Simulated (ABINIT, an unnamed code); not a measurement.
**Au (Gold): electron-phonon coupling**

How strong is the electron-phonon coupling in Au (Gold)?

Program: ABINIT 10.8.3. Level of theory: DFT PBE, scalar-relativistic, plane waves, PseudoDojo norm-conserving pseudopotentials. Results are calculated unless marked as measured.

This is a report of a sequence of runs, with most program output left out.

The database entry behind the starting cell differs from later determinations by our own check (0.1 to 0.3 % short, probably kX units), so it need not match the best structure at ambient conditions.

## (1) Set-up

Symmetry: Fm-3m, No. 225, cubic system. Conventional cell: a = 4.070 Å, b = 4.070 Å, c = 4.070 Å, α = 90.00°, β = 90.00°, γ = 90.00°. Au has 12 Au at 2.88 Å nearest.

## (2) A first look

A first run with smearing and empty bands tells whether the crystal has a gap, which decides between fixed occupations and smearing later on.

The input, probe.abi:

```
# ground state
tolvrs 1.0d-08
prtden 1
prtwf 1

# basis, mesh and filling
ecut 32.0
ngkpt 8 8 8
nshiftk 1
shiftk 0.0 0.0 0.0
istwfk *1
occopt 7
tsmear 0.005
nband 16
nstep 100
diemac 9.0
prtebands 0
prtgsr 0

# cell and atoms
acell 5.4384893 5.4384893 5.4384893
rprim 
    0.0 0.7071067812 0.7071067812
    0.7071067812 0.0 0.7071067812
    0.7071067812 0.7071067812 0.0
ntypat 1
znucl 79
natom 1
typat 1
xred 
    0.0 0.0 0.0
pp_dirpath "./pseudo"
pseudos "Au.upf"
```

Command:

```
OMP_NUM_THREADS=1 mpirun -n 8 abinit probe.abi > probe.log
```

Run time: 2.5 s. Hardware: 8 MPI ranks of INTEL XEON PLATINUM 8581C at 2.30GHz (Emerald Rapids), shared host; 18 s of CPU time.

Numbers from this step:

```
volume per atom   : 16.85 Å³
pressure          : 9.697 GPa
gap on the k-mesh : 0 eV
```

No gap opens on this mesh, so smearing is kept; the printed pressure holds the stress of the finite basis too.

## (3) Relaxation

The harmonic expansion needs vanishing forces, and a free crystal bears no stress, so cell and atoms are brought to rest. Stress is more sensitive to the basis than forces are: the last 3 Ha under the cutoff are smoothed with ecutsm, and the cutoff is raised above that of the later runs.

The input, relax.abi:

```
# relaxation
ionmov 2
optcell 2
dilatmx 1.08
ntime 40
tolmxf 1.0d-05
tolvrs 1.0d-14
prtwf 0
prtden 0
chksymtnons 0

# basis, mesh and filling
ecut 40.0
ecutsm 3.0
ngkpt 12 12 12
nshiftk 1
shiftk 0.0 0.0 0.0
istwfk *1
occopt 7
tsmear 0.01
nband 16
nstep 100
diemac 1000000.0
prtebands 0
prtgsr 0

# cell and atoms
acell 5.4384893 5.4384893 5.4384893
rprim 
    0.0 0.7071067812 0.7071067812
    0.7071067812 0.0 0.7071067812
    0.7071067812 0.7071067812 0.0
ntypat 1
znucl 79
natom 1
typat 1
xred 
    0.0 0.0 0.0
pp_dirpath "./pseudo"
pseudos "Au.upf"
```

Command:

```
OMP_NUM_THREADS=1 mpirun -n 8 abinit relax.abi > relax.log
```

Elapsed: 29 s, on 8 MPI ranks; 3.8 min of CPU time.

Relaxation path:

| step | energy less that of the first step (eV) | largest force (eV/Å) | volume (Å³) |
| --- | --- | --- | --- |
| 1 | 0.0000 | 0.0000 | 16.85 |
| 2 | -0.0253 | 0.0000 | 17.40 |
| 3 | -0.0327 | 0.0000 | 17.87 |
| 4 | -0.0328 | 0.0000 | 17.93 |
| 5 | -0.0328 | 0.0000 | 17.94 |

| conventional cell, symmetrised | before | after | change |
| --- | --- | --- | --- |
| a (Å) | 4.070 | 4.155 | +2.1 % |
| b (Å) | 4.070 | 4.155 | +2.1 % |
| c (Å) | 4.070 | 4.155 | +2.1 % |
| volume (Å³/atom) | 16.85 | 17.94 | +6.4 % |

Final coordinates:

```xyz
1
Lattice="0.0000 2.0776 2.0776 2.0776 0.0000 2.0776 2.0776 2.0776 0.0000" Properties=species:S:1:pos:R:3 pbc="T T T"
Au    0.0000    0.0000    0.0000
```

This step gave:

```
volume per atom : 17.94 Å³
pressure        : 2.57e-4 GPa
```

The volume changes by +6.4 % in this run and stands +6.4 % from the first cell.

## (4) Self-consistent run for the response

First-order wavefunctions inherit every error of the ground state, hence the very tight tolvrs. Smearing stays on, as the first look found no gap above 0.3 eV.

The input, gs.abi:

```
# ground state
tolvrs 1.0d-16
prtden 1
prtwf 1

# basis, mesh and filling
ecut 32.0
ngkpt 12 12 12
nshiftk 1
shiftk 0.0 0.0 0.0
istwfk *1
occopt 7
tsmear 0.01
nband 16
nstep 100
diemac 1000000.0
prtebands 0
prtgsr 0

# cell and atoms
acell 5.552466085 5.552466085 5.552466085
rprim 
    0.0 0.7071067812 0.7071067812
    0.7071067812 0.0 0.7071067812
    0.7071067812 0.7071067812 0.0
ntypat 1
znucl 79
natom 1
typat 1
xred 
    0.0 0.0 0.0
pp_dirpath "./pseudo"
pseudos "Au.upf"
```

Command:

```
OMP_NUM_THREADS=1 mpirun -n 8 abinit gs.abi > gs.log
```

Run time: 5 s. Hardware: 8 MPI ranks.

Numbers from this step:

```yaml
pressure: -1.567 GPa
```

The cell stands at -1.6 GPa: the relaxation ran with a smoothed and higher cutoff, and the difference is a stress of the finite basis.

## (5) Linear response at Γ

At q = 0 one unit cell holds all displacements. The response is solved for single atoms along the cell's directions, and symmetry skips those that follow from others. The crystal is treated as a metal, which screens a static field, so no field response is asked.

The input, dfpt_gamma.abi:

```

# common to the responses
getwfk_filepath "gso_WFK"
kptopt 2
nqpt 1
qpt 0.0 0.0 0.0
asr 0
chneut 0

# displacements
rfphon 1
rfatpol 1 1
rfdir 1 1 1
tolvrs 1.0d-10
prtwf 0
prtpot 1

# basis, mesh and filling
ecut 32.0
ngkpt 12 12 12
nshiftk 1
shiftk 0.0 0.0 0.0
istwfk *1
occopt 7
tsmear 0.01
nband 16
nstep 100
diemac 1000000.0
prtebands 0
prtgsr 0

# cell and atoms
acell 5.552466085 5.552466085 5.552466085
rprim 
    0.0 0.7071067812 0.7071067812
    0.7071067812 0.0 0.7071067812
    0.7071067812 0.7071067812 0.0
ntypat 1
znucl 79
natom 1
typat 1
xred 
    0.0 0.0 0.0
pp_dirpath "./pseudo"
pseudos "Au.upf"
```

Command:

```
OMP_NUM_THREADS=1 mpirun -n 8 abinit dfpt_gamma.abi > dfpt_gamma.log
```

It took 14 s on 8 MPI ranks.

With one atom there are acoustic modes alone, which should vanish; they come out at 2.37 cm⁻¹ in size, the error that the sum rule removes later.

## (6) Phonons on a q mesh

Linear response treats each wavevector of the 4×4×4 mesh in the unit cell; the first-order potentials are kept for the electron-phonon matrix elements.

The input, dfpt_q.abi:

```
ndtset 7

# wavevectors
qpt1 0.25 0.0 0.0
qpt2 0.5 0.0 0.0
qpt3 0.25 0.25 0.0
qpt4 0.5 0.25 0.0
qpt5 -0.25 0.25 0.0
qpt6 0.5 0.5 0.0
qpt7 -0.25 0.5 0.25

# displacements
getwfk_filepath "gso_WFK"
getwfq_filepath "gso_WFK"
kptopt 3
nqpt 1
rfphon 1
rfatpol 1 1
rfdir 1 1 1
tolvrs 1.0d-10
prtwf 0
prtpot 1

# basis, mesh and filling
ecut 32.0
ngkpt 12 12 12
nshiftk 1
shiftk 0.0 0.0 0.0
istwfk *1
occopt 7
tsmear 0.01
nband 16
nstep 100
diemac 1000000.0
prtebands 0
prtgsr 0

# cell and atoms
acell 5.552466085 5.552466085 5.552466085
rprim 
    0.0 0.7071067812 0.7071067812
    0.7071067812 0.0 0.7071067812
    0.7071067812 0.7071067812 0.0
ntypat 1
znucl 79
natom 1
typat 1
xred 
    0.0 0.0 0.0
pp_dirpath "./pseudo"
pseudos "Au.upf"
```

Command:

```
OMP_NUM_THREADS=1 mpirun -n 8 abinit dfpt_q.abi > dfpt_q.log
```

Elapsed: 16 min, on 8 MPI ranks.

Read from the output:

```yaml
lowest_mode_on_the_q_mesh_acoustic_ones_at_the_zone_centre_apart: 33.65 cm⁻¹
```

Frequencies (cm⁻¹) before the sum rule at the irreducible wavevectors but Γ, which is solved apart; negative means imaginary. Frequencies by wavevector:

| q (fractions) | star | mode 1 | mode 2 | mode 3 |
| --- | --- | --- | --- | --- |
| 0.25 0 0 | 8 | 33.65 | 33.65 | 94.17 |
| 0.5 0 0 | 4 | 53.82 | 53.82 | 138.6 |
| 0.25 0.25 0 | 6 | 48.95 | 48.95 | 99.1 |
| 0.5 0.25 0 | 24 | 62.84 | 75.77 | 123.4 |
| -0.25 0.25 0 | 12 | 49.26 | 76.92 | 115.3 |
| 0.5 0.5 0 | 3 | 76.61 | 76.61 | 133.9 |
| -0.25 0.5 0.25 | 6 | 72.74 | 104.1 | 104.1 |

## (7) Dispersion

anaddb transforms the dynamical matrices to force constants and back along the path; points of the mesh come back as solved, but for the sum rule and, in polar crystals, the LO-TO term at Γ; the rest is interpolation.

The input, anaddb.abi:

```
ddb_filepath "all_DDB"
output_file "anaddb.abo"
outdata_prefix "anaddb"
ifcflag 1
ngqpt 4 4 4
nqshft 1
q1shft 0.0 0.0 0.0
asr 1
chneut 0
dipdip 0
dipquad 0
quadquad 0
enunit 0
eivec 0
nph1l 62
qph1l 
    0.0 0.0 0.0 1.0
    0.05 0.0 0.05 1.0
    0.1 0.0 0.1 1.0
    0.15 0.0 0.15 1.0
    0.2 0.0 0.2 1.0
    0.25 0.0 0.25 1.0
    0.3 0.0 0.3 1.0
    0.35 0.0 0.35 1.0
    0.4 0.0 0.4 1.0
    0.45 0.0 0.45 1.0
    0.5 0.0 0.5 1.0
    0.5125 0.025 0.5125 1.0
    0.525 0.05 0.525 1.0
    0.5375 0.075 0.5375 1.0
    0.55 0.1 0.55 1.0
    0.5625 0.125 0.5625 1.0
    0.575 0.15 0.575 1.0
    0.5875 0.175 0.5875 1.0
    0.6 0.2 0.6 1.0
    0.6125 0.225 0.6125 1.0
    0.625 0.25 0.625 1.0
    0.375 0.375 0.75 1.0
    0.3375 0.3375 0.675 1.0
    0.3 0.3 0.6 1.0
    0.2625 0.2625 0.525 1.0
    0.225 0.225 0.45 1.0
    0.1875 0.1875 0.375 1.0
    0.15 0.15 0.3 1.0
    0.1125 0.1125 0.225 1.0
    0.075 0.075 0.15 1.0
    0.0375 0.0375 0.075 1.0
    0.0 0.0 0.0 1.0
    0.05 0.05 0.05 1.0
    0.1 0.1 0.1 1.0
    0.15 0.15 0.15 1.0
    0.2 0.2 0.2 1.0
    0.25 0.25 0.25 1.0
    0.3 0.3 0.3 1.0
    0.35 0.35 0.35 1.0
    0.4 0.4 0.4 1.0
    0.45 0.45 0.45 1.0
    0.5 0.5 0.5 1.0
    0.5 0.475 0.525 1.0
    0.5 0.45 0.55 1.0
    0.5 0.425 0.575 1.0
    0.5 0.4 0.6 1.0
    0.5 0.375 0.625 1.0
    0.5 0.35 0.65 1.0
    0.5 0.325 0.675 1.0
    0.5 0.3 0.7 1.0
    0.5 0.275 0.725 1.0
    0.5 0.25 0.75 1.0
    0.5 0.225 0.725 1.0
    0.5 0.2 0.7 1.0
    0.5 0.175 0.675 1.0
    0.5 0.15 0.65 1.0
    0.5 0.125 0.625 1.0
    0.5 0.1 0.6 1.0
    0.5 0.075 0.575 1.0
    0.5 0.05 0.55 1.0
    0.5 0.025 0.525 1.0
    0.5 0.0 0.5 1.0
```

The input, mrgddb.in:

```
all_DDB
merged
8
dfpt_gammao_DDB
dfpt_qo_DS1_DDB
dfpt_qo_DS2_DDB
dfpt_qo_DS3_DDB
dfpt_qo_DS4_DDB
dfpt_qo_DS5_DDB
dfpt_qo_DS6_DDB
dfpt_qo_DS7_DDB
```

Command:

```
mrgddb < mrgddb.in > mrgddb.log
OMP_NUM_THREADS=1 anaddb anaddb.abi > anaddb.log
```

The job ended after 0.64 s (1 thread).

Numbers from this step:

| Quantity | Value |
| --- | --- |
| lowest frequency on the path | 0 cm⁻¹ |

Anaddb. Phonon branches along the path, in cm⁻¹:

| point | branch 1 | branch 2 | branch 3 |
| --- | --- | --- | --- |
| Γ | 0 | 0 | 0 |
| halfway | 49 | 49 | 99 |
| X | 77 | 77 | 134 |
| halfway | 74 | 81 | 129 |
| U | 68 | 95 | 116 |
| jump to K | 68 | 95 | 116 |
| halfway | 38 | 55 | 104 |
| Γ | 0 | 0 | 0 |
| halfway | 34 | 34 | 94 |
| L | 54 | 54 | 139 |
| halfway | 59 | 79 | 124 |
| W | 73 | 104 | 104 |
| halfway | 74 | 84 | 125 |
| X | 77 | 77 | 134 |

All branches are real along the path.

## (8) Sums over the zone

Sums over the zone need many more wavevectors than were solved, so the interpolation is sampled on a dense mesh.

The input, anaddb.abi:

```
ddb_filepath "all_DDB"
output_file "anaddb.abo"
outdata_prefix "anaddb"
ifcflag 1
ngqpt 4 4 4
nqshft 1
q1shft 0.0 0.0 0.0
asr 1
chneut 0
dipdip 0
dipquad 0
quadquad 0
prtdos 2
ng2qpt 19 19 19
dosdeltae 4.5563e-06
ntemper 11
temperinc 100.0
tempermin 0.0
```

Command:

```
OMP_NUM_THREADS=1 anaddb anaddb.abi > anaddb.log
```

Elapsed: 0.7 s, on 1 thread.

This step gave:

| Property | Result |
| --- | --- |
| share of modes beyond 3i cm⁻¹ on the dense interpolated mesh | 0 |
| zero-point energy per atom | 14.75 meV |
| heat capacity at 300 K | 24.60 J/(mol atoms K) |
| vibrational entropy at 300 K | 51.29 J/(mol atoms K) |

Tetrahedra. Phonon density of states against wavenumber; read off at these points:

wavenumber (cm⁻¹), phonon density of states (1/cm⁻¹/cell) and a bar:
```
      0.0     0.0000 
      5.0     0.0001 
     10.0     0.0011 #
     15.0     0.0025 #
     20.0     0.0042 ##
     25.0     0.0064 ###
     30.0     0.0091 #####
     35.0     0.0127 #######
     40.0     0.0168 #########
     45.0     0.0229 ############
     50.0     0.0330 #################
     54.0     0.0579 ##############################
     55.0     0.0558 #############################
     60.0     0.0501 ##########################
     65.0     0.0471 ########################
     70.0     0.0451 #######################
     75.0     0.0296 ###############
     80.0     0.0238 ############
     85.0     0.0213 ###########
     90.0     0.0194 ##########
     95.0     0.0170 #########
    100.0     0.0106 ######
    105.0     0.0068 ####
    110.0     0.0189 ##########
    115.0     0.0387 ####################
    120.0     0.0505 ##########################
    122.0     0.0532 ############################
    125.0     0.0329 #################
    130.0     0.0168 #########
    135.0     0.0059 ###
    140.0     0.0000
```

Harmonic thermodynamic functions per atom, summed over the density of states scaled to three modes an atom; melting is ignored. Thermodynamic functions:

| T (K) | F_vib (meV/atom) | S (J/mol-atom/K) | C_V (J/mol-atom/K) |
| --- | --- | --- | --- |
| 0 | 14.75 | 0 | 0 |
| 50 | 12.6 | 11.55 | 16.4 |
| 100 | 2.84 | 25.19 | 22.16 |
| 200 | -32.5 | 41.39 | 24.19 |
| 300 | -80.86 | 51.29 | 24.6 |
| 400 | -137.9 | 58.39 | 24.75 |
| 500 | -201.4 | 63.93 | 24.82 |
| 600 | -270 | 68.45 | 24.86 |
| 700 | -343 | 72.29 | 24.88 |
| 800 | -419.7 | 75.61 | 24.89 |
| 900 | -499.6 | 78.54 | 24.91 |
| 1000 | -582.4 | 81.17 | 24.91 |

At 300 K the heat capacity has reached 99 % of the Dulong-Petit value.

## (9) Levels on a dense mesh

The coupling is a sum over pairs of states at the Fermi level and needs a much denser mesh than the density does.

The input, nscf.abi:

```
# bands on a dense mesh
iscf -2
getden_filepath "gso_DEN"
tolwfr 1.0d-16
nbdbuf 2
prtwf 1

# basis, mesh and filling
ecut 32.0
ngkpt 24 24 24
nshiftk 1
shiftk 0.0 0.0 0.0
istwfk *1
occopt 7
tsmear 0.01
nband 16
nstep 100
diemac 1000000.0
prtebands 0
prtgsr 0

# cell and atoms
acell 5.552466085 5.552466085 5.552466085
rprim 
    0.0 0.7071067812 0.7071067812
    0.7071067812 0.0 0.7071067812
    0.7071067812 0.7071067812 0.0
ntypat 1
znucl 79
natom 1
typat 1
xred 
    0.0 0.0 0.0
pp_dirpath "./pseudo"
pseudos "Au.upf"
```

Command:

```
OMP_NUM_THREADS=1 mpirun -n 8 abinit nscf.abi > nscf.log
```

Run time: 14 s. Hardware: 8 MPI ranks.

## (10) Electron-phonon sums

The double-delta sum over the Fermi surface is done by tetrahedra, which need no width.

The input, eph.abi:

```
# electron-phonon driver
optdriver 7
eph_task 1
getwfk_filepath "nscfo_WFK"
getddb_filepath "all_DDB"
getdvdb_filepath "all_DVDB"
ddb_ngqpt 4 4 4
eph_intmeth 2
eph_fsewin 0.15
symdynmat 0
dipdip 0
dipquad 0
quadquad 0
ph_ngqpt 12 12 12
ph_nqshift 1
ph_qshift 0.0 0.0 0.0
ph_intmeth 1
ph_smear 3.0 meV
ph_ndivsm 8
ph_nqpath 3
ph_qpath 
    0.0 0.0 0.0
    0.5 0.0 0.5
    0.625 0.25 0.625
prtphdos 0

# basis, mesh and filling
ecut 32.0
ngkpt 24 24 24
nshiftk 1
shiftk 0.0 0.0 0.0
istwfk *1
occopt 7
tsmear 0.01
nband 16
nstep 100
diemac 1000000.0
prtebands 0
prtgsr 0

# cell and atoms
acell 5.552466085 5.552466085 5.552466085
rprim 
    0.0 0.7071067812 0.7071067812
    0.7071067812 0.0 0.7071067812
    0.7071067812 0.7071067812 0.0
ntypat 1
znucl 79
natom 1
typat 1
xred 
    0.0 0.0 0.0
pp_dirpath "./pseudo"
pseudos "Au.upf"
```

Command:

```
mrgdv merge all_DVDB dfpt_gammao_POT1 dfpt_qo_DS1_POT1 dfpt_qo_DS1_POT2 dfpt_qo_DS2_POT1 dfpt_qo_DS2_POT2 dfpt_qo_DS3_POT1 dfpt_qo_DS4_POT1 dfpt_qo_DS4_POT2 dfpt_qo_DS4_POT3 dfpt_qo_DS5_POT1 dfpt_qo_DS5_POT3 dfpt_qo_DS6_POT1 dfpt_qo_DS7_POT1 dfpt_qo_DS7_POT2
OMP_NUM_THREADS=1 mpirun -n 8 abinit eph.abi > eph.log
```

Elapsed: 30 s, on 8 MPI ranks; 4 min of CPU time.

This step gave:

* electron-phonon coupling constant: 0.2006
* density of states at the Fermi level: 0.2940 states/eV/cell
* logarithmic mean frequency weighted by the coupling: 112.3 K

Couplings of single modes at the solved wavevectors; frequencies and widths converted from Hartree. Mode couplings:

| q (fractions) | mode | frequency (cm⁻¹) | lambda | linewidth (GHz) |
| --- | --- | --- | --- | --- |
| 0.25 0 0 | 1 | 33.6 | 0.0485 | 0.19 |
| 0.25 0 0 | 2 | 33.6 | 0.0485 | 0.19 |
| 0.25 0 0 | 3 | 94.1 | 0.0434 | 1.32 |
| 0.5 0 0 | 1 | 53.8 | 0.0301 | 0.3 |
| 0.5 0 0 | 2 | 53.8 | 0.0301 | 0.3 |
| 0.5 0 0 | 3 | 138.6 | 0.0294 | 1.94 |
| 0.25 0.25 0 | 1 | 48.9 | 0.0277 | 0.23 |
| 0.25 0.25 0 | 2 | 48.9 | 0.0277 | 0.23 |
| 0.25 0.25 0 | 3 | 99.1 | 0.3548 | 11.96 |
| 0.5 0.25 0 | 1 | 62.8 | 0.0782 | 1.06 |
| 0.5 0.25 0 | 2 | 75.7 | 0.113 | 2.23 |
| 0.5 0.25 0 | 3 | 123.4 | 0.027 | 1.41 |
| -0.25 0.25 0 | 1 | 49.2 | 5.00e-4 | 0 |
| -0.25 0.25 0 | 2 | 76.9 | 0.0879 | 1.78 |
| -0.25 0.25 0 | 3 | 115.2 | 0.051 | 2.33 |
| 0.5 0.5 0 | 1 | 76.6 | 0.0051 | 0.1 |
| 0.5 0.5 0 | 2 | 76.6 | 0.0051 | 0.1 |
| 0.5 0.5 0 | 3 | 133.8 | 0.0416 | 2.56 |
| -0.25 0.5 0.25 | 1 | 72.7 | 0.1692 | 3.07 |
| -0.25 0.5 0.25 | 2 | 104.1 | 0.0678 | 2.52 |
| -0.25 0.5 0.25 | 3 | 104.1 | 0.0678 | 2.52 |

ω_log is not in the output file: it is worked out here from the mode couplings with the weights of the stars. The run also writes an interpolated α²F; it is smeared by 3 meV, which distorts soft spectra, and is not used here.

λ sums to 0.20 on the q mesh, where the acoustic modes at Γ count as zero; the strongest single coupling, 0.35, is that of mode 3 at q = (0.25 0.25 0) (the Gaussian sums give totals of 0.18 and 0.20), a spike that the Gaussian sums don't show.

## (11) Electron-phonon sums

The same sum with Gaussians of 0.14 eV shows how far λ hangs on the way of summing.

eph.abi: that of step 10 with these lines changed.

```diff
@@ -7,3 +7,4 @@
 ddb_ngqpt 4 4 4
-eph_intmeth 2
+eph_intmeth 1
+eph_fsmear 0.005
 eph_fsewin 0.15
```

Command:

```
OMP_NUM_THREADS=1 mpirun -n 8 abinit eph.abi > eph.log
```

It took 88 s on 8 MPI ranks.

Read from the output:

| Quantity | Value |
| --- | --- |
| electron-phonon coupling constant | 0.1845 |
| logarithmic mean frequency weighted by the coupling | 102.2 K |

Couplings of single modes at the solved wavevectors; frequencies and widths converted from Hartree. Mode couplings:

| q (fractions) | mode | frequency (cm⁻¹) | lambda | linewidth (GHz) |
| --- | --- | --- | --- | --- |
| 0.25 0 0 | 1 | 33.6 | 0.062 | 0.24 |
| 0.25 0 0 | 2 | 33.6 | 0.062 | 0.24 |
| 0.25 0 0 | 3 | 94.1 | 0.0433 | 1.32 |
| 0.5 0 0 | 1 | 53.8 | 0.0586 | 0.58 |
| 0.5 0 0 | 2 | 53.8 | 0.0586 | 0.58 |
| 0.5 0 0 | 3 | 138.6 | 0.0664 | 4.38 |
| 0.25 0.25 0 | 1 | 48.9 | 0.0505 | 0.41 |
| 0.25 0.25 0 | 2 | 48.9 | 0.0505 | 0.41 |
| 0.25 0.25 0 | 3 | 99.1 | 0.0459 | 1.55 |
| 0.5 0.25 0 | 1 | 62.8 | 0.0692 | 0.94 |
| 0.5 0.25 0 | 2 | 75.7 | 0.1483 | 2.92 |
| 0.5 0.25 0 | 3 | 123.4 | 0.018 | 0.94 |
| -0.25 0.25 0 | 1 | 49.2 | 0.0353 | 0.29 |
| -0.25 0.25 0 | 2 | 76.9 | 0.1008 | 2.05 |
| -0.25 0.25 0 | 3 | 115.2 | 0.0681 | 3.11 |
| 0.5 0.5 0 | 1 | 76.6 | 0.0359 | 0.72 |
| 0.5 0.5 0 | 2 | 76.6 | 0.0359 | 0.72 |
| 0.5 0.5 0 | 3 | 133.8 | 0.0021 | 0.13 |
| -0.25 0.5 0.25 | 1 | 72.7 | 0.0402 | 0.73 |
| -0.25 0.5 0.25 | 2 | 104.1 | 0.0239 | 0.89 |
| -0.25 0.5 0.25 | 3 | 104.1 | 0.0239 | 0.89 |

ω_log is not in the output file: it is worked out here from the mode couplings with the weights of the stars. The run also writes an interpolated α²F; it is smeared by 3 meV, which distorts soft spectra, and is not used here.

λ sums to 0.18 on the q mesh, where the acoustic modes at Γ count as zero, against 0.20 by tetrahedra; the strongest single coupling, 0.15, is that of mode 2 at q = (0.5 0.25 0).

## (12) Electron-phonon sums

The same sum with Gaussians of 0.27 eV shows how far λ hangs on the way of summing.

eph.abi: that of step 11 with these lines changed.

```diff
@@ -8,3 +8,3 @@
 eph_intmeth 1
-eph_fsmear 0.005
+eph_fsmear 0.01
 eph_fsewin 0.15
```

Run time: 90 s. Hardware: 8 MPI ranks.

Numbers from this step:

```yaml
electron_phonon_coupling_constant: 0.1982
logarithmic_mean_frequency_weighted_by_the_coupling: 102.4 K
```

Couplings of single modes at the solved wavevectors; frequencies and widths converted from Hartree. Mode couplings:

| q (fractions) | mode | frequency (cm⁻¹) | lambda | linewidth (GHz) |
| --- | --- | --- | --- | --- |
| 0.25 0 0 | 1 | 33.6 | 0.0679 | 0.26 |
| 0.25 0 0 | 2 | 33.6 | 0.0679 | 0.26 |
| 0.25 0 0 | 3 | 94.1 | 0.0492 | 1.5 |
| 0.5 0 0 | 1 | 53.8 | 0.0395 | 0.39 |
| 0.5 0 0 | 2 | 53.8 | 0.0395 | 0.39 |
| 0.5 0 0 | 3 | 138.6 | 0.0388 | 2.56 |
| 0.25 0.25 0 | 1 | 48.9 | 0.0496 | 0.41 |
| 0.25 0.25 0 | 2 | 48.9 | 0.0496 | 0.41 |
| 0.25 0.25 0 | 3 | 99.1 | 0.0473 | 1.59 |
| 0.5 0.25 0 | 1 | 62.8 | 0.085 | 1.15 |
| 0.5 0.25 0 | 2 | 75.7 | 0.1163 | 2.29 |
| 0.5 0.25 0 | 3 | 123.4 | 0.0261 | 1.36 |
| -0.25 0.25 0 | 1 | 49.2 | 0.0488 | 0.41 |
| -0.25 0.25 0 | 2 | 76.9 | 0.1005 | 2.04 |
| -0.25 0.25 0 | 3 | 115.2 | 0.0515 | 2.35 |
| 0.5 0.5 0 | 1 | 76.6 | 0.0398 | 0.8 |
| 0.5 0.5 0 | 2 | 76.6 | 0.0398 | 0.8 |
| 0.5 0.5 0 | 3 | 133.8 | 0.0333 | 2.05 |
| -0.25 0.5 0.25 | 1 | 72.7 | 0.1499 | 2.72 |
| -0.25 0.5 0.25 | 2 | 104.1 | 0.0626 | 2.33 |
| -0.25 0.5 0.25 | 3 | 104.1 | 0.0626 | 2.33 |

ω_log is not in the output file: it is worked out here from the mode couplings with the weights of the stars. The run also writes an interpolated α²F; it is smeared by 3 meV, which distorts soft spectra, and is not used here.

λ sums to 0.20 on the q mesh, where the acoustic modes at Γ count as zero, against 0.20 by tetrahedra; the strongest single coupling, 0.15, is that of mode 1 at q = (-0.25 0.5 0.25).

## (13) The ways of summing compared

On a dense enough mesh, tetrahedra and narrow Gaussians give the same coupling.

(Part 1 of 2 ends here.)

[Host names and launcher messages were left out of these logs when they were recorded.]

[Logs are printed without paths, hosts, clocks, repeated set-up lines and the standing remarks that a program may print on its own settings, such as how far it seeks lower states.]

[Hosts, paths, dates, database ids (printed as entryN), source tags and the programs' standing remarks are cut or masked in the printed files.]
